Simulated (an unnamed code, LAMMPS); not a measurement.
## Liquid gamma-butyrolactone at 300 K (120 atoms) in motion

Wanted: a short trajectory of liquid gamma-butyrolactone at 300 K (120 atoms) with its pair distributions.

Program: the unnamed code. Level of theory: Kohn-Sham DFT, PBE+D4, PAW (set soft_2), plane waves. Results are calculated unless marked as measured.

## (1) The structure

The cell holds 120 atoms: 20 O, 40 C and 60 H. Cell: a = 10.815 Å, b = 10.815 Å, c = 10.815 Å, α = 90.0°, β = 90.0°, γ = 90.0°. 10 gamma-butyrolactone placed at random, at 1.13 g/cm³; overlaps pushed apart, then 10 ps at 450 K with MMFF94 bonds, angles, torsions, charges and radii (Halgren, J. Comput. Chem. 17, 490 (1996)) in harmonic and 12-6 forms. Snapshot after 20 ps at 300 K and fixed volume.

Limits known from the start: The network of contacts between molecules at the start is that of the classical potential that made the cell. The density was typed from a rule of thumb and may lie off the real one at this temperature. The Brillouin zone is sampled at Γ only, in a cell whose shortest periodic width is 11 Å.

## (2) The classical run that made the cell

A classical potential supplies the starting structure, since it reaches far longer times than DFT.

This step: classical MD, MMFF94 bonds, angles, torsions, charges and radii (Halgren, J. Comput. Chem. 17, 490 (1996)) in harmonic and 12-6 forms (LAMMPS 22 Jul 2025 - Update 4).

Contents of in.lmp:

```
# liquid gamma-butyrolactone
units real
atom_style full
boundary p p p
bond_style harmonic
angle_style harmonic
dihedral_style opls
improper_style harmonic
special_bonds lj 0 0 0.5 coul 0 0 0.75
read_data data.lmp
neigh_modify delay 0 every 1 check yes one 4000
comm_modify cutoff 12.0
timestep 0.5
thermo_style custom step time temp pe press density
thermo_modify norm yes
# push overlapping molecules apart
pair_style soft 2.6
pair_coeff * * 0.0
variable a equal ramp(1,60)
fix ad all adapt 1 pair soft a * * v_a
velocity all create 450 781903 mom yes dist gaussian
fix lim all nve/limit 0.03
fix lan all langevin 450 450 50 781904 zero yes
thermo 1000
run 3000 post no
unfix ad
pair_style lj/cut/coul/long 9.0
pair_modify mix arithmetic tail yes
pair_coeff 1 1 0.0763 2.9870   # O
pair_coeff 2 2 0.0678 3.4070   # C
pair_coeff 3 3 0.0678 3.3680   # C
pair_coeff 4 4 0.0763 3.0430   # O
pair_coeff 5 5 0.0216 2.5400   # H
kspace_style pppm 1.0e-4
# [... 17 lines left out ...]
compute msd all msd com yes
thermo 5000
fix md all nvt temp 300 300 100
run 20000 post no
print "== T300: mean square displacement over the hold $(c_msd[4]:%.2f) A^2"
unfix md
uncompute msd
write_dump all custom T300.dump id type xs ys zs modify sort id
```

Launch:

```console
$ lmp -in in.lmp -log none -nocite
```

Numbers of over 12 decimals in the logs are rounded to 6 here.

Output:

```text
LAMMPS (22 Jul 2025 - Update 4)
Reading data file ...
  orthogonal box = (0 0 0) to (10.81536 10.81536 10.81536)
  120 atoms
  orthogonal box = (0 0 0) to (10.81536 10.81536 10.81536)
  120 bonds
  220 angles
  280 dihedrals
  10 impropers
   Step          Time           Temp          PotEng         Press         Density
         0   0              450            0.33309613     4545.1656      1.130001
      1000   500            414.694        1.3547113      19249.088      1.130001
      2000   1000           402.05224      1.5829549      21837.72       1.130001
      3000   1500           387.07958      1.3849686      25051.53       1.130001
[... 29 lines left out ...]
   Step          Time           Temp          PotEng         Press         Density
[... 4 lines left out ...]
   Step          Time           Temp          PotEng         Press         Density
[... 2 lines left out ...]
     25000   24000          297.72831     -1.1397567      7005.7701      1.130001
     30000   29000          328.53244     -1.0469506      8322.0549      1.130001
     35000   34000          280.61119     -1.1798123      4158.6062      1.130001
     37000   36000          293.7737      -1.1834708     -1657.944       1.130001
== T300: mean square displacement over the hold 12.05 A^2
```

The input also reads data.lmp (atoms, bonds and types; not printed here).

## (3) Single point at the start

A single point comes first, to see the forces before anything moves.

Contents of input.yaml:

```yaml
crystal:
  lattice:
    - [10.81536, 0.0, 0.0]
    - [0.0, 10.81536, 0.0]
    - [0.0, 0.0, 10.81536]
  atoms:
    - { symbol: O, position: [0.20671, 0.58363, 0.93945] }
    - { symbol: C, position: [0.12381, 0.55707, 0.86745] }
    - { symbol: C, position: [0.13206, 0.45204, 0.77223] }
    - { symbol: C, position: [0.99322, 0.42204, 0.75788] }
    - { symbol: C, position: [0.93912, 0.54978, 0.77942] }
    - { symbol: O, position: [0.01163, 0.61066, 0.87198] }
    - { symbol: H, position: [0.16933, 0.48022, 0.6816] }
    - { symbol: H, position: [0.17842, 0.37235, 0.80663] }
    - { symbol: H, position: [0.9691, 0.37738, 0.66855] }
    - { symbol: H, position: [0.96193, 0.35566, 0.82467] }
    - { symbol: H, position: [0.84288, 0.55993, 0.80941] }
    - { symbol: H, position: [0.93697, 0.59959, 0.69086] }
    - { symbol: O, position: [0.51152, 0.08479, 0.24827] }
    - { symbol: C, position: [0.59555, 0.02163, 0.2044] }
    - { symbol: C, position: [0.69148, 0.07685, 0.12402] }
    - { symbol: C, position: [0.78293, 0.97192, 0.12357] }
    - { symbol: C, position: [0.69454, 0.86113, 0.12716] }
    - { symbol: O, position: [0.59443, 0.89546, 0.20312] }
    - { symbol: H, position: [0.65663, 0.1032, 0.03075] }
    - { symbol: H, position: [0.72846, 0.16371, 0.16882] }
    - { symbol: H, position: [0.84766, 0.96211, 0.04803] }
    - { symbol: H, position: [0.8372, 0.97791, 0.20766] }
    - { symbol: H, position: [0.73947, 0.77712, 0.16352] }
    - { symbol: H, position: [0.65538, 0.84938, 0.03418] }
    - { symbol: O, position: [0.42155, 0.13903, 0.85893] }
    - { symbol: C, position: [0.37992, 0.04168, 0.89119] }
    - { symbol: C, position: [0.25347, 0.99213, 0.86559] }
    - { symbol: C, position: [0.24908, 0.89154, 0.95819] }
    - { symbol: C, position: [0.38084, 0.84983, 0.96697] }
    - { symbol: O, position: [0.4453, 0.95826, 0.96331] }
    - { symbol: H, position: [0.18311, 0.06199, 0.88501] }
    - { symbol: H, position: [0.25016, 0.95762, 0.77308] }
    - { symbol: H, position: [0.22382, 0.9482, 0.03695] }
    - { symbol: H, position: [0.18288, 0.81492, 0.93816] }
    - { symbol: H, position: [0.4034, 0.79374, 0.88299] }
    - { symbol: H, position: [0.41216, 0.7882, 0.04543] }
    - { symbol: O, position: [0.19303, 0.50783, 0.38722] }
    - { symbol: C, position: [0.17841, 0.61753, 0.36] }
    - { symbol: C, position: [0.06506, 0.69717, 0.3807] }
    - { symbol: C, position: [0.08669, 0.79645, 0.29199] }
    - { symbol: C, position: [0.22214, 0.81449, 0.30848] }
    - { symbol: O, position: [0.26963, 0.68906, 0.3229] }
    - { symbol: H, position: [0.97381, 0.64994, 0.37118] }
    - { symbol: H, position: [0.08061, 0.73245, 0.47565] }
    - { symbol: H, position: [0.05549, 0.76106, 0.20363] }
    - { symbol: H, position: [0.04197, 0.88436, 0.30581] }
    - { symbol: H, position: [0.2538, 0.8726, 0.38702] }
    - { symbol: H, position: [0.25108, 0.85184, 0.22205] }
    - { symbol: O, position: [0.19388, 0.06049, 0.58946] }
    - { symbol: C, position: [0.26977, 0.14295, 0.59211] }
    - { symbol: C, position: [0.40162, 0.12156, 0.56164] }
    - { symbol: C, position: [0.44642, 0.24859, 0.52795] }
    - { symbol: C, position: [0.36193, 0.33198, 0.60399] }
    - { symbol: O, position: [0.24115, 0.26784, 0.60579] }
    - { symbol: H, position: [0.45772, 0.08762, 0.64193] }
    - { symbol: H, position: [0.41603, 0.04871, 0.48898] }
    - { symbol: H, position: [0.54085, 0.26662, 0.54483] }
    - { symbol: H, position: [0.43952, 0.26498, 0.43209] }
    - { symbol: H, position: [0.35658, 0.42305, 0.55964] }
    - { symbol: H, position: [0.39844, 0.34589, 0.69826] }
    - { symbol: O, position: [0.88973, 0.91858, 0.49891] }
    - { symbol: C, position: [0.87946, 0.95777, 0.60298] }
    - { symbol: C, position: [0.97071, 0.93882, 0.69662] }
    - { symbol: C, position: [0.89259, 0.9212, 0.81009] }
    - { symbol: C, position: [0.79591, 0.015, 0.78127] }
    - { symbol: O, position: [0.77584, 0.01874, 0.65072] }
    - { symbol: H, position: [0.01825, 0.84977, 0.68314] }
    - { symbol: H, position: [0.03444, 0.01416, 0.70649] }
    - { symbol: H, position: [0.84285, 0.83273, 0.80565] }
    - { symbol: H, position: [0.94838, 0.93506, 0.89323] }
    - { symbol: H, position: [0.8144, 0.11224, 0.80617] }
    - { symbol: H, position: [0.70315, 0.98994, 0.81877] }
    - { symbol: O, position: [0.60085, 0.70899, 0.82994] }
    - { symbol: C, position: [0.62378, 0.68815, 0.72004] }
    - { symbol: C, position: [0.53996, 0.62263, 0.63628] }
    - { symbol: C, position: [0.62165, 0.58086, 0.54045] }
    - { symbol: C, position: [0.70897, 0.68696, 0.53139] }
    - { symbol: O, position: [0.73332, 0.71847, 0.65791] }
    [... 36 atom lines left out ...]
    - { symbol: H, position: [0.01991, 0.33381, 0.30407] }
    - { symbol: H, position: [0.99168, 0.39595, 0.45708] }
    - { symbol: H, position: [0.92742, 0.14294, 0.34176] }
    - { symbol: H, position: [0.96138, 0.17494, 0.49024] }
    - { symbol: H, position: [0.78024, 0.23884, 0.54803] }
    - { symbol: H, position: [0.72914, 0.14962, 0.41294] }
kpoints:
  mp_grid: { grid: [1, 1, 1] }
hamiltonian:
  xc: pbe
  dispersion: d4
scf:
  occupations: { method: fixed }
output:
  forces: true
```

Launch:

```console
$ dft run input.yaml --threads 4 --pin off --max-ram 8192MiB --backend cpu --events-out ev --progress --plain --runs-dir out
```

Output:

```text
Engine: dft, aarch64-unknown-linux-gnu
Pseudopotentials: kind: paw
Pseudopotential: O, paw, valence charge 6, recommended cutoff 420 eV (normal), O.paw
Pseudopotential: C, paw, valence charge 4, recommended cutoff 420 eV (normal), C.paw
Pseudopotential: H, paw, valence charge 1, recommended cutoff 420 eV (normal), H.paw
[... 5 lines on functional and potentials left out ...]
Crystal: 120 atoms, lattice volume = 1265.094 Å³
Basis set: ecut = 420 eV, 24837 PW (Γ), exchange–correlation on 150×150×150 points (8 copies of the dense FFT grid, shifted against one another)
Bands: 290, of which v1, the nominal top of the filled ones, is band 170 counted from 1 (169 counted from 0)
Symmetry: 1 space group operations
Space group: P1 (ITA 1), of the structure as read, at distance tolerance 1.1e-4 Å
k-points: 1
[... 7 lines on functional and potentials left out ...]
Initial density: superposition of atomic densities (neutral atoms: chi_scale 0, normalization atom), corrected by the library's trained network
Initial wavefunctions: pseudopotential atomic-orbital guess
Functional: x = pbe(κ = 0.804, μ = 0.219515), c = pbe(β = 0.066725)
SCF iter   1: F=—  HF=-22338.510119 eV  |F-HF|=—  |Δ(HF+E_count)|=         —  Δρ=6.32e-3  dr2=4.94e-1  ethr=1.77e-3  ⟨swp⟩=5.0  Hψ=925  notcnv=0  defer=115
preconditioner: auto → Resta (q_TF=auto, 2.192 Å⁻¹)  ε∞=2.3  [insulator: Δε(μ)=4.622 eV  Ē_g=16.597 eV  n_scr=250 (ndim 8)  ℏωp=19.3 eV  f_vac=0.248  ε∞_Penn≈2.3]
SCF iter   2: F=—  HF=-22338.437570 eV  |F-HF|=—  |Δ(HF+E_count)|=   7.25e-2  Δρ=3.51e-3  dr2=1.16e-1  ethr=1.45e-4  ⟨swp⟩=2.0  Hψ=462  notcnv=0  defer=116
SCF iter   3: F=—  HF=-22338.432672 eV  |F-HF|=—  |Δ(HF+E_count)|=   4.90e-3  Δρ=1.66e-3  dr2=3.65e-2  ethr=3.40e-5  ⟨swp⟩=2.0  Hψ=340  notcnv=0  defer=47
automatic band count: iteration 3 solves 219 bands in place of 290: the levels show a gap, and the empty bands left out lie too high to hold charge; the band table lists the bands solved (type scf.n_extra_bands for more)
SCF iter   4: F=—  HF=-22338.432311 eV  |F-HF|=—  |Δ(HF+E_count)|=   3.61e-4  Δρ=4.77e-4  dr2=3.52e-3  ethr=1.07e-5  ⟨swp⟩=3.0  Hψ=340  notcnv=0  defer=47
SCF iter   5: F=—  HF=-22338.432433 eV  |F-HF|=—  |Δ(HF+E_count)|=   1.21e-4  Δρ=2.51e-4  dr2=8.14e-4  ethr=1.04e-6  ⟨swp⟩=2.0  Hψ=394  notcnv=0  defer=47
SCF iter   6: F=—  HF=-22338.432362 eV  |F-HF|=—  |Δ(HF+E_count)|=   7.03e-5  Δρ=9.75e-5  dr2=1.20e-4  ethr=2.39e-7  ⟨swp⟩=2.0  Hψ=349  notcnv=0  defer=44
SCF iter   7: F=—  HF=-22338.432344 eV  |F-HF|=—  |Δ(HF+E_count)|=   1.78e-5  Δρ=4.82e-5  dr2=2.67e-5  ethr=3.52e-8  ⟨swp⟩=3.0  Hψ=344  notcnv=0  defer=43
SCF iter   8: F=—  HF=-22338.430865 eV  |F-HF|=—  |Δ(HF+E_count)|=   1.48e-3  Δρ=1.78e-5  dr2=3.33e-6  ethr=7.84e-9  ⟨swp⟩=3.0  Hψ=347  notcnv=0  defer=40
SCF iter   9: F=—  HF=-22338.430865 eV  |F-HF|=—  |Δ(HF+E_count)|=   2.90e-7  Δρ=5.10e-6  dr2=3.45e-7  ethr=9.79e-10  ⟨swp⟩=2.0  Hψ=333  notcnv=0  defer=40
SCF iter  10: F=-22338.430865 eV  HF=-22338.430865 eV  |F-HF|=7.25e-8  |Δ(HF+E_count)|=   4.80e-8  Δρ=2.85e-6  dr2=9.52e-8  ethr=2.94e-11  ⟨swp⟩=4.0  Hψ=701  notcnv=0
SCF 1 converged in 10 iterations: F = -22338.430865 eV  dr2 = 9.52e-8
  greatest PAW one-centre occupation: 0.879 electrons in one spin orbital (limit 2), on the O atom at site 24 (counted from 0), in its partial waves of l = 0
SCF converged after 10 iterations
Free energy (F): -22338.430865 eV
Harris-Foulkes:  -22338.430865 eV  (|F-HF|=7.25e-8)
Internal energy: -22338.430865 eV  (E = F + TS)
E sigma→0 (E₀):  -22338.430865 eV
Fermi energy:    -0.758776 eV
--- Per-component energies (eV) ---
  E_band       = -2765.036447
  E_kinetic    = 8003.453231
  E_local      = -26630.205343  (includes V_loc(G=0)·N_el)
  E_nonlocal   = 2156.936879
  E_hartree    = 9844.195888
  E_xc         = -3931.638164
  E_vxc        = -4949.088105  (∫ρ·V_xc dr)
  E_paw        = -7173.745281  (= ΣΔE_a)
  E_vpaw       = -1034.487391  (= ΣTr[D̂ρ^β])
  E_aug_tail   = -0.032895  (compensation charges beyond the density's cutoff)
  E_ewald      = -4601.536209
  E_disp       = -5.858972  (pairwise vdW)
  E_smearing   = -0.000000  (= −TS)
  E_closure    = 0.000000  (closes the sum)
  Σ components = -22338.430865   (vs F -22338.430865, Δ=0.00e0)
--- Forces (eV/Å), atoms counted from 1 ---
  atom   1  O     -0.48623367     0.33807201    -0.24730222
  atom   2  C      2.16956808    -0.72506088     0.71165814
  atom   3  C     -1.91656982     0.68166680    -0.19908090
  atom   4  C      0.06861144     0.02537931    -0.68593687
  atom   5  C     -1.87078766     0.02422442    -0.98067168
  atom   6  O      0.38312021    -0.14632431    -0.49529554
  atom   7  H      0.15421516     0.17200197     0.36458513
  atom   8  H      0.93008657    -0.44316654     0.39924180
  atom   9  H      0.08146940     0.62357662     0.16072548
  atom  10  H     -0.11034295    -0.36920277     0.89800857
  atom  11  H      0.01927244    -0.58341665     0.21681927
  atom  12  H      0.55943044     0.46990976     0.01673192
  atom  13  O      0.59879575    -1.13108613     0.53621759
  atom  14  C     -3.23586387     1.56760432    -0.30902560
[...]
atom 119  H     -0.84119938     0.31320404    -0.63473744
  atom 120  H     -0.50066548     0.29588654     0.36472065
  max |Σ_I F_I| component: 1.52e-4 eV/Å
```

Run time: 16 s. Hardware: 4 threads of Arm Neoverse N1, shared host; peak memory 1.3 GiB.

The column dr2 measures how far the density is from self-consistency, as an energy; F and HF (Harris–Foulkes) agree once it is small.

The run gave:

```
free energy            : -22338.4309 eV
free energy per atom   : -186.1536 eV/atom
SCF cycles             : 10
r.m.s. force component : 0.96 eV/Å
longest force          : 3.901 eV/Å
Fermi energy           : -0.7588 eV
```

The r.m.s. force component of 0.96 eV/Å sets the starting point.

Neighbours are counted within 1.34 Å (H-C), 1.85 Å (C-C), 1.73 Å (C-O).

Length of the force by element and coordination:

```csv
element,coordination,atoms,mean length of the force (eV/Å),spread,least,most
C,all,40,2.02,0.990,0.254,3.90
C,3,10,2.24,1.04,0.294,3.90
C,4,30,1.95,0.962,0.254,3.70
H,all,60,0.855,0.422,0.328,2.74
O,all,20,1.76,0.784,0.642,3.59
O,1,10,1.42,0.597,0.642,2.66
O,2,10,2.10,0.806,0.643,3.59
```

(Continued in part 2 of 2.)

[Logs are printed without paths, hosts, clocks, repeated set-up lines and the standing remarks that a program may print on its own settings, such as how far it seeks lower states.]

[Hosts, paths, dates, database ids (printed as entryN), source tags and the programs' standing remarks are cut or masked in the printed files.]

[The MMFF94 radii named for the starting cell were scaled by 0.96; in molecules described by MMFF94, hydrogen bound to N, O or S took a small fixed 12-6 site in their place.]
